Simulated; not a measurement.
# BP (F-43m): Rb_B, q = −2

One charge state (−2) of a substitutional impurity in BP (F-43m), run in a cell of 54 host atoms with 1 B taken out and 1 Rb put in.

Program: an electronic-structure code. Level of theory: plane-wave PAW DFT, r2SCAN; relaxation and single points of a defect supercell at fixed charge in a uniform background. Results are calculated unless marked as measured.

### Step 1. Set-up

The cell holds 54 atoms: 26 B, 27 P and 1 Rb. Its edges and angles: a = 9.623 Å, b = 9.623 Å, c = 9.623 Å, α = 60.0°, β = 60.0°, γ = 60.0°. It derives from BP (space group F-43m). Nearest the centre at fractional (0.667, 0.333, 0.667): Rb47 at 0.00 Å, P22 at 1.96 Å, P40 at 1.96 Å, P24 at 1.96 Å, P28 at 1.96 Å, B41 at 3.21 Å, B35 at 3.21 Å, B29 at 3.21 Å. The cell carries charge −2.

Coordinates:

```xyz
54
Lattice="0.0000 6.8046 6.8046 6.8046 0.0000 6.8046 6.8046 6.8046 0.0000" Properties=species:S:1:pos:R:3 pbc="T T T"
B     0.0000    0.0000    0.0000
P     3.4023    3.4023    3.4023
B     2.2682    2.2682    0.0000
P     5.6705    5.6705    3.4023
B     4.5364    4.5364    0.0000
P     7.9386    7.9386    3.4023
B     2.2682    0.0000    2.2682
P     5.6705    3.4023    5.6705
B     4.5364    2.2682    2.2682
P     7.9386    5.6705    5.6705
B     6.8046    4.5364    2.2682
P    10.2068    7.9386    5.6705
B     4.5364    0.0000    4.5364
P     7.9386    3.4023    7.9386
B     6.8046    2.2682    4.5364
P    10.2068    5.6705    7.9386
B     9.0727    4.5364    4.5364
P    12.4750    7.9386    7.9386
B     0.0000    2.2682    2.2682
P     3.4023    5.6705    5.6705
B     2.2682    4.5364    2.2682
P     5.6705    7.9386    5.6705
B     4.5364    6.8046    2.2682
P     7.9386   10.2068    5.6705
B     2.2682    2.2682    4.5364
P     5.6705    5.6705    7.9386
B     4.5364    4.5364    4.5364
P     7.9386    7.9386    7.9386
B     6.8046    6.8046    4.5364
P    10.2068   10.2068    7.9386
B     4.5364    2.2682    6.8046
P     7.9386    5.6705   10.2068
B     6.8046    4.5364    6.8046
P    10.2068    7.9386   10.2068
B     9.0727    6.8046    6.8046
P    12.4750   10.2068   10.2068
B     0.0000    4.5364    4.5364
P     3.4023    7.9386    7.9386
B     2.2682    6.8046    4.5364
P     5.6705   10.2068    7.9386
B     4.5364    9.0727    4.5364
P     7.9386   12.4750    7.9386
B     2.2682    4.5364    6.8046
P     5.6705    7.9386   10.2068
B     4.5364    6.8046    6.8046
P     7.9386   10.2068   10.2068
Rb    6.8046    9.0727    6.8046
P    10.2068   12.4750   10.2068
B     4.5364    4.5364    9.0727
P     7.9386    7.9386   12.4750
B     6.8046    6.8046    9.0727
P    10.2068   10.2068   12.4750
B     9.0727    9.0727    9.0727
P    12.4750   12.4750   12.4750
```

Screening for the image-charge correction: ε∞ = 9.31, ε0 = 9.42, computed on the host (DFPT, PBEsol, on the r2SCAN cell), and a cell off the functional's own equilibrium shifts the ionic part.

The cell's shortest repeat is 9.6 Å.

### Step 2. Relaxation, r2SCAN

Each atom starts 0.05 Å or so off its site in a random direction: a symmetric start keeps its symmetry, and would miss off-centre moves and Jahn–Teller distortions. Forces are taken on a 2×2×2 shifted mesh. The cell holds 2 electrons more than the neutral one, with a uniform background that keeps it neutral on the whole.

qm2.relax/input.yaml reads:

```yaml
crystal:
  lattice:
    - [0.0, 2.26818541, 2.26818541]
    - [2.26818541, 0.0, 2.26818541]
    - [2.26818541, 2.26818541, 0.0]
  atoms:
    - { symbol: B, position: [0.0, 0.0, 0.0] }
    - { symbol: P, position: [0.75, 0.75, 0.75] }
  supercell: [3, 3, 3]
  defects: [{ substitution: { at: 46, symbol: Rb } }]
total_charge: -2
basis:
  ecutwfc: 500
  xc_grid: 2
hamiltonian:
  xc: r2scan
  pseudopotentials: { kind: paw, paw: { folder: soft_1 } }
kpoints:
  mp_grid: { grid: [2, 2, 2], shift: [0.5, 0.5, 0.5] }
scf:
  occupations: { method: fixed }
  max_iter: 60
output:
  forces: true
  charged_corrections: { epsilon: 9.31, static_epsilon: 9.42 }
relax:
  f_tol: 0.02
  max_steps: 80
  random_displacement: { amplitude: 0.05, seed: 2127 }
checkpoint:
  write: "../qm2.relax.run"
  compress: false
  write_wavefunctions: true
  write_every: 100000
```

Command:

```
$ dft run input.yaml --threads 4 --pin off --max-ram 7536MiB --backend cpu --events-out ev --progress --plain --runs-dir out
```

Numbers of over 12 decimals in the logs are rounded to 6 here.

The program printed:

```text
[... repeated set-up lines and file paths are left out, and long positions are rounded to six places ...]
Engine: dft, aarch64-unknown-linux-gnu
Pseudopotentials: kind: paw
Pseudopotential: B, paw, valence charge 3, recommended cutoff 500 eV (meta_gga), soft_1/B.paw
Pseudopotential: P, paw, valence charge 5, recommended cutoff 500 eV (meta_gga), soft_1/P.paw
Pseudopotential: Rb, paw, valence charge 9, recommended cutoff 500 eV (meta_gga), soft_1/Rb.paw
Functional definition: r2SCAN
  parameter k0 = 0.174
  parameter k1 = 0.065
  parameter a1 = 4.9479
  exchange = r2scan_x(k0 = k0, k1 = k1, a1 = a1)
  correlation = r2scan_c
Crystal: 54 atoms, lattice volume = 630.129 Å³
Basis set: ecut = 500 eV, 16049 PW (Γ), exchange–correlation on 144×144×144 points (8 copies of the dense FFT grid, shifted against one another)
Bands: 166, of which v1, the nominal top of the filled ones, is band 112 counted from 1 (111 counted from 0)
Symmetry: 1 space group operations
k-points: 4 of 8 (time reversal used)
Non-local potential: B, projectors of the file, l = 0: 2, l = 1: 2, l = 2: 1
Non-local potential: P, projectors of the file, l = 0: 2, l = 1: 2, l = 2: 1
Non-local potential: Rb, projectors of the file, l = 0: 3, l = 1: 2, l = 2: 2
PAW form: soft (Blöchl's): semilocal exchange-correlation on the pseudo side does not see the compensation charge
PAW frozen core: B, regenerated for the run's functional (the file was generated under x = pbe(κ = 0.804, μ = 0.219515), c = pbe(β = 0.066725))
PAW frozen core: P, regenerated for the run's functional (the file was generated under x = pbe(κ = 0.804, μ = 0.219515), c = pbe(β = 0.066725))
PAW frozen core: Rb, regenerated for the run's functional (the file was generated under x = pbe(κ = 0.804, μ = 0.219515), c = pbe(β = 0.066725))
PAW one-centre angular grid: B, 302 points (default); XC on 223 of its mesh's 2233 points in the sphere
PAW one-centre angular grid: P, 302 points (default); XC on 160 Gauss nodes
PAW one-centre angular grid: Rb, 302 points (default); XC on 160 Gauss nodes
Initial density: superposition of atomic densities (chi_scale 0.1, normalization cell, long waves kept (reshape's long-wave potential 0.07 eV rms))
Initial wavefunctions: pseudopotential atomic-orbital guess
Functional: x = r2scan, c = r2scan; τ floored in thin density (d = 2e-4 eV/Å³)
SCF iter   1: F=—  HF=-27836.066581 eV  |F-HF|=—  |Δ(HF+E_count)|=         —  Δρ=8.54e-2  dr2=7.07e1  dr2_τ=5.97e0  ethr=3.10e-3  ⟨swp⟩=6.0  Hψ=2688  notcnv=0  defer=208
preconditioner: auto → Resta (q_TF=auto, 2.296 Å⁻¹)  ε∞=4.5  [insulator: Δε(μ)=0.437 eV  Ē_g=11.762 eV  n_scr=136 (ndim 8)  ℏωp=22.0 eV  f_vac=0.000  ε∞_Penn≈4.5]
SCF iter   2: F=—  HF=-27823.446424 eV  |F-HF|=—  |Δ(HF+E_count)|=    1.26e1  Δρ=4.21e-2  dr2=1.14e1  dr2_τ=3.46e-1  ethr=3.10e-3  ⟨swp⟩=4.0  Hψ=1234  notcnv=0  defer=205
SCF iter   3: F=—  HF=-27822.466337 eV  |F-HF|=—  |Δ(HF+E_count)|=   9.80e-1  Δρ=1.14e-2  dr2=8.71e-1  dr2_τ=4.98e-2  ethr=3.10e-3  ⟨swp⟩=3.0  Hψ=1164  notcnv=0  defer=203
SCF iter   4: F=—  HF=-27822.474879 eV  |F-HF|=—  |Δ(HF+E_count)|=   8.54e-3  Δρ=2.46e-3  dr2=7.75e-2  dr2_τ=7.29e-3  ethr=3.89e-4  ⟨swp⟩=4.0  Hψ=953  notcnv=0  defer=208
SCF iter   5: F=—  HF=-27822.477802 eV  |F-HF|=—  |Δ(HF+E_count)|=   2.92e-3  Δρ=8.59e-4  dr2=1.16e-2  dr2_τ=3.45e-4  ethr=3.46e-5  ⟨swp⟩=4.0  Hψ=960  notcnv=0  defer=208
SCF iter   6: F=—  HF=-27822.477665 eV  |F-HF|=—  |Δ(HF+E_count)|=   1.37e-4  Δρ=2.47e-4  dr2=4.59e-4  dr2_τ=3.13e-5  ethr=5.20e-6  ⟨swp⟩=3.8  Hψ=946  notcnv=0  defer=208
SCF iter   7: F=—  HF=-27822.477533 eV  |F-HF|=—  |Δ(HF+E_count)|=   1.32e-4  Δρ=8.10e-5  dr2=8.64e-5  dr2_τ=1.92e-6  ethr=2.05e-7  ⟨swp⟩=2.2  Hψ=924  notcnv=0  defer=208
SCF iter   8: F=-27822.477526 eV  HF=-27822.477531 eV  |F-HF|=5.16e-6  |Δ(HF+E_count)|=   1.95e-6  Δρ=1.91e-5  dr2=6.53e-6  dr2_τ=1.72e-7  ethr=4.46e-9  ⟨swp⟩=4.8  Hψ=2462  notcnv=0
SCF 1 converged in 8 iterations: F = -27822.477526 eV  dr2 = 6.53e-6
  greatest PAW one-centre occupation: 0.978 electrons in one spin orbital (limit 2), on the Rb atom at site 46 (counted from 0), in its partial waves of l = 0
relax step   1: F+E_penalty+E_count = -27822.47752563 eV  Δ(F+E_penalty+E_count) = +0.000e0 eV  max|allowed force component| = 9.370e0 eV/Å  Δτ_max = 0.0000 Å  (8 SCF iters, dr2 threshold 1.00e-5 eV, accepted)
[... the SCF cycles and remarks between the steps are left out from here to the last step ...]
relax step   2: F+E_penalty+E_count = -27831.45655146 eV  Δ(F+E_penalty+E_count) = -8.979e0 eV  max|allowed force component| = 5.747e0 eV/Å  Δτ_max = 0.1949 Å  (6 SCF iters, dr2 threshold 1.00e-4 eV, accepted)
relax step   3: F+E_penalty+E_count = -27836.49216839 eV  Δ(F+E_penalty+E_count) = -5.036e0 eV  max|allowed force component| = 3.365e0 eV/Å  Δτ_max = 0.1949 Å  (6 SCF iters, dr2 threshold 1.00e-4 eV, accepted)
relax step   4: F+E_penalty+E_count = -27838.96533267 eV  Δ(F+E_penalty+E_count) = -2.473e0 eV  max|allowed force component| = 1.905e0 eV/Å  Δτ_max = 0.1949 Å  (6 SCF iters, dr2 threshold 1.00e-4 eV, accepted)
relax step   5: F+E_penalty+E_count = -27840.01962898 eV  Δ(F+E_penalty+E_count) = -1.054e0 eV  max|allowed force component| = 7.085e-1 eV/Å  Δτ_max = 0.1949 Å  (5 SCF iters, dr2 threshold 1.00e-4 eV, accepted)
relax step   6: F+E_penalty+E_count = -27840.30947134 eV  Δ(F+E_penalty+E_count) = -2.898e-1 eV  max|allowed force component| = 3.581e-1 eV/Å  Δτ_max = 0.2000 Å  (6 SCF iters, dr2 threshold 6.94e-5 eV, accepted)
relax step   7: F+E_penalty+E_count = -27840.39618566 eV  Δ(F+E_penalty+E_count) = -8.671e-2 eV  max|allowed force component| = 2.628e-1 eV/Å  Δτ_max = 0.1187 Å  (5 SCF iters, dr2 threshold 1.77e-5 eV, accepted)
relax step   8: F+E_penalty+E_count = -27840.44086000 eV  Δ(F+E_penalty+E_count) = -4.467e-2 eV  max|allowed force component| = 1.790e-1 eV/Å  Δτ_max = 0.1953 Å  (5 SCF iters, dr2 threshold 1.76e-5 eV, accepted)
relax step   9: F+E_penalty+E_count = -27840.45859577 eV  Δ(F+E_penalty+E_count) = -1.774e-2 eV  max|allowed force component| = 6.163e-2 eV/Å  Δτ_max = 0.0298 Å  (4 SCF iters, dr2 threshold 1.49e-5 eV, accepted)
relax step  10: F+E_penalty+E_count = -27840.45897430 eV  Δ(F+E_penalty+E_count) = -3.785e-4 eV  max|allowed force component| = 4.141e-2 eV/Å  Δτ_max = 0.0132 Å  (4 SCF iters, dr2 threshold 4.50e-7 eV, accepted)
SCF iter   1: F=—  HF=-27840.459203 eV  |F-HF|=—  |Δ(HF+E_count)|=         —  Δρ=2.27e-4  dr2=4.73e-4  dr2_τ=8.33e-4  ethr=2.13e-6  ⟨swp⟩=5.0  Hψ=1350  notcnv=0  defer=208
SCF iter   2: F=—  HF=-27840.459619 eV  |F-HF|=—  |Δ(HF+E_count)|=   4.16e-4  Δρ=1.27e-4  dr2=8.89e-5  dr2_τ=1.58e-6  ethr=2.11e-7  ⟨swp⟩=2.0  Hψ=1144  notcnv=0  defer=208
SCF iter   3: F=—  HF=-27840.459388 eV  |F-HF|=—  |Δ(HF+E_count)|=   2.31e-4  Δρ=2.53e-5  dr2=2.63e-6  dr2_τ=1.39e-7  ethr=3.97e-8  ⟨swp⟩=2.0  Hψ=839  notcnv=0  defer=205
SCF iter   4: F=—  HF=-27840.459389 eV  |F-HF|=—  |Δ(HF+E_count)|=   1.17e-6  Δρ=4.41e-6  dr2=1.18e-7  dr2_τ=6.45e-9  ethr=1.17e-9  ⟨swp⟩=2.0  Hψ=924  notcnv=0  defer=205
SCF iter   5: F=-27840.459389 eV  HF=-27840.459389 eV  |F-HF|=1.19e-9  |Δ(HF+E_count)|=   4.81e-8  Δρ=1.16e-6  dr2=1.04e-8  dr2_τ=5.79e-10  ethr=4.46e-11  ⟨swp⟩=5.0  Hψ=2026  notcnv=0
SCF 11 converged in 5 iterations: F = -27840.459389 eV  dr2 = 1.04e-8
relax step  11: F+E_penalty+E_count = -27840.45938944 eV  Δ(F+E_penalty+E_count) = -4.151e-4 eV  max|allowed force component| = 1.117e-2 eV/Å  Δτ_max = 0.0076 Å  (5 SCF iters, accepted)
NSCF: frozen V_eff on 4 k-points
the band table was solved once a step of the walk had ended and its energy, with any forces and stress, was formed, with the checks that follow a solve (3963 applications of the Hamiltonian). They found nothing against the state; [...]
iter 1 solved again at ethr=4.66e-12 eV; its pass at ethr=3.10e-3 eV (dr2=1.04e-8 eV) is discarded
SCF iter   1: F=—  HF=-27840.459389 eV  |F-HF|=—  |Δ(HF+E_count)|=         —  Δρ=1.16e-6  dr2=1.04e-8  dr2_τ=5.80e-10  ethr=4.66e-12  ⟨swp⟩=1.0  Hψ=1844  notcnv=0
SCF iter   2: F=-27840.459389 eV  HF=-27840.459389 eV  |F-HF|=9.31e-10  |Δ(HF+E_count)|=   1.14e-9  Δρ=6.55e-7  dr2=2.52e-9  dr2_τ=6.26e-11  ethr=4.66e-12  ⟨swp⟩=3.5  Hψ=1463  notcnv=0
SCF 12 converged in 2 iterations: F = -27840.459389 eV  dr2 = 2.52e-9
NSCF: frozen V_eff on 4 k-points
the band table was solved once a step of the walk had ended and its energy, with any forces and stress, was formed, with the checks that follow a solve (2431 applications of the Hamiltonian). They found nothing against the state; [...]
SCF converged after 2 iterations
Free energy (F): -27840.459389 eV
Harris-Foulkes:  -27840.459389 eV  (|F-HF|=9.31e-10)
Internal energy: -27840.459389 eV  (E = F + TS)
E sigma→0 (E₀):  -27840.459389 eV
Fermi energy:    10.587512 eV
--- Per-component energies (eV) ---
  E_band       = 555.756367
  E_kinetic    = 3470.927539
  E_local      = -2013.022060  (includes V_loc(G=0)·N_el)
  E_nonlocal   = 1240.064279
  E_hartree    = 564.796379
  E_xc         = -2862.830431
  E_vxc        = -3095.189951  (∫ρ·V_xc dr)
  E_paw        = -19995.022381  (= ΣΔE_a)
  E_vpaw       = -318.476561  (= ΣTr[D̂ρ^β])
  E_aug_tail   = -0.000002  (compensation charges beyond the density's cutoff)
  E_vtau       = 141.860392  (kinetic-family band-sum trace: ∫τ·v_τ [+ j·A + Jᵃ·Aᵃ] dr)
  E_ewald      = -8242.293545
  E_core_change = -3.079166  (= ΣΔE_core)
  E_smearing   = -0.000000  (= −TS)
  E_closure    = 0.000000  (closes the sum)
  E_deformation_potential = -33.594531  (in the stress; not in F)
  Σ components = -27840.459389   (vs F -27840.459389, Δ=0.00e0)
--- Forces (eV/Å), atoms counted from 1 ---
  atom   1  B     -0.00078440    -0.00143389     0.00083955
  atom   2  P     -0.00470722     0.00208144    -0.00534708
  [... 19 atoms left out ...]
  atom  22  P     -0.00170497    -0.00018636    -0.00023724
  [... 1 atom left out ...]
  atom  24  P      0.00144351     0.00164617    -0.00006702
  atom  25  B      0.00295513    -0.00109665     0.00031279
  [... 2 atoms left out ...]
  atom  28  P      0.01070022    -0.00834458     0.00957755
  atom  29  B     -0.00030755    -0.00294342     0.00017427
  [... 5 atoms left out ...]
  atom  35  B      0.00144267    -0.00179250     0.00223269
  [... 4 atoms left out ...]
  atom  40  P      0.00132459    -0.00131680    -0.00175233
  atom  41  B      0.00435971     0.00478788     0.00451467
  [... 3 atoms left out ...]
  atom  45  B      0.00329209     0.00031591    -0.00010282
  [... 1 atom left out ...]
  atom  47  Rb    -0.00904347     0.01117089    -0.00752082
  [... 7 atoms left out ...]
  max |Σ_I F_I| component: 1.41e-3 eV/Å
--- Charged-cell corrections in eV (Makov–Payne, q = -2.000 e, ε = 9.420) ---
  F (periodic)     = -27840.459389  (uncorrected; the corrections below are reported, never added to it)
  E_corr1          = +1.029977  (monopole, q²α_M/2εL)
  F Makov-Payne    = -27839.429413  (F + E_corr1; no measured alignment; for a localised charge, not one spread in a band: unchecked)
  no potential alignment in this run, which stands beside a crystal: run the host's input off dft write-host-input, and read the two finished runs by dft place-levels (neither reads a slab, a wire or a sheet, whose cell leaves a vacuum)
--- Band table (eV) ---
  k-point 0: bands = ["-17.5430", "-6.8253", "-5.8753", "-5.3911", [... 158 left out ...] "16.5714", "16.5767", "16.6568", "16.8181"]
  k-point 1: bands = ["-17.5430", "-6.5435", "-6.1703", "-5.8134", [... 158 left out ...] "15.9444", "15.9810", "16.0391", "16.1033"]
  [... further k-points left out ...]
--- Relaxed structure (11 steps of the walk, 11 accepted, 0 SCFs on fresh bases) ---
  F+E_penalty+E_count = -27840.45938944 eV   max|allowed force component| = 1.117e-2 eV/Å
  atoms:
    - { symbol: B, position: [-0.001305, 0.004103, -0.001171] }
    - { symbol: P, position: [0.246491, 0.257043, 0.246582] }
    [... 19 atoms left out ...]
    - { symbol: P, position: [0.544964, 0.220475, 0.545089] }
    [... 1 atom left out ...]
    - { symbol: P, position: [0.545713, 0.221251, 1.021024] }
    - { symbol: B, position: [0.326169, 0.340318, -0.001145] }
    [... 2 atoms left out ...]
    - { symbol: P, position: [0.576448, 0.603944, 0.576596] }
    - { symbol: B, position: [0.326364, 0.339976, 0.667850] }
    [... 5 atoms left out ...]
    - { symbol: B, position: [0.333361, 0.671971, 0.663948] }
    [... 4 atoms left out ...]
    - { symbol: P, position: [1.021003, 0.221218, 0.545810] }
    - { symbol: B, position: [0.665600, -0.005312, 0.665708] }
    [... 3 atoms left out ...]
    - { symbol: B, position: [0.667736, 0.339976, 0.326466] }
    [... 1 atom left out ...]
    - { symbol: Rb, position: [0.690695, 0.258525, 0.690748] }
    [... 7 atoms left out ...]
```

Run time: 4.2 min. Hardware: 4 threads of Arm Neoverse V1, shared host; peak memory 3.1 GiB; 16 min of CPU time.

Relaxation path:

| step | energy less that of the first step (eV) | largest force component (eV/Å) |
| --- | --- | --- |
| 1 | 0.0000 | 9.3697 |
| 2 | -8.9790 | 5.7471 |
| 3 | -14.0146 | 3.3647 |
| 4 | -16.4878 | 1.9053 |
| 5 | -17.5421 | 0.7085 |
| 6 | -17.8319 | 0.3581 |
| 7 | -17.9187 | 0.2628 |
| 8 | -17.9633 | 0.1790 |
| 9 | -17.9811 | 0.0616 |
| 10 | -17.9814 | 0.0414 |
| 11 | -17.9819 | 0.0112 |

The atoms that moved most (Å, from the sites as typed, ahead of the random displacement, the mean shift of all atoms taken out):

```
atom      dx      dy      dz  length
 P22  -0.464  -0.517  -0.464   0.835
 P40  -0.454   0.459   0.512   0.824
 P24   0.512   0.459  -0.454   0.823
Rb47  -0.348   0.332  -0.348   0.593
 P28   0.091  -0.088   0.091   0.157
 B11   0.057   0.006   0.039   0.070
 B43   0.039   0.006   0.057   0.069
 B41  -0.046  -0.009  -0.046   0.065
```

The largest force component ends at 0.0112 eV/Å, within the tolerance of 0.02 eV/Å. The energy fell by 17.98 eV, counted from the randomly displaced start.

Neighbours of Rb47 at the end:

```csv
atom,distance (Å)
P22,2.657
P24,2.665
P40,2.665
P28,2.714
B41,2.801
B5,2.810
B37,2.811
P52,3.237
P36,3.238
P54,3.248
B45,3.287
B29,3.287
```

(Part 1 of 2 ends here.)

[Logs are printed without paths, hosts, clocks, repeated set-up lines and the standing remarks that a program may print on its own settings, such as how far it seeks lower states.]

[Hosts, paths, dates, database ids (printed as entryN), source tags and the programs' standing remarks are cut or masked in the printed files.]

[A defect's name tells the site on which it was built; relaxed atoms can leave that site.]

[For some hosts the program warned that the k-mesh of the response run may be too coarse for force constants and the static dielectric constant; such warnings are not shown here.]
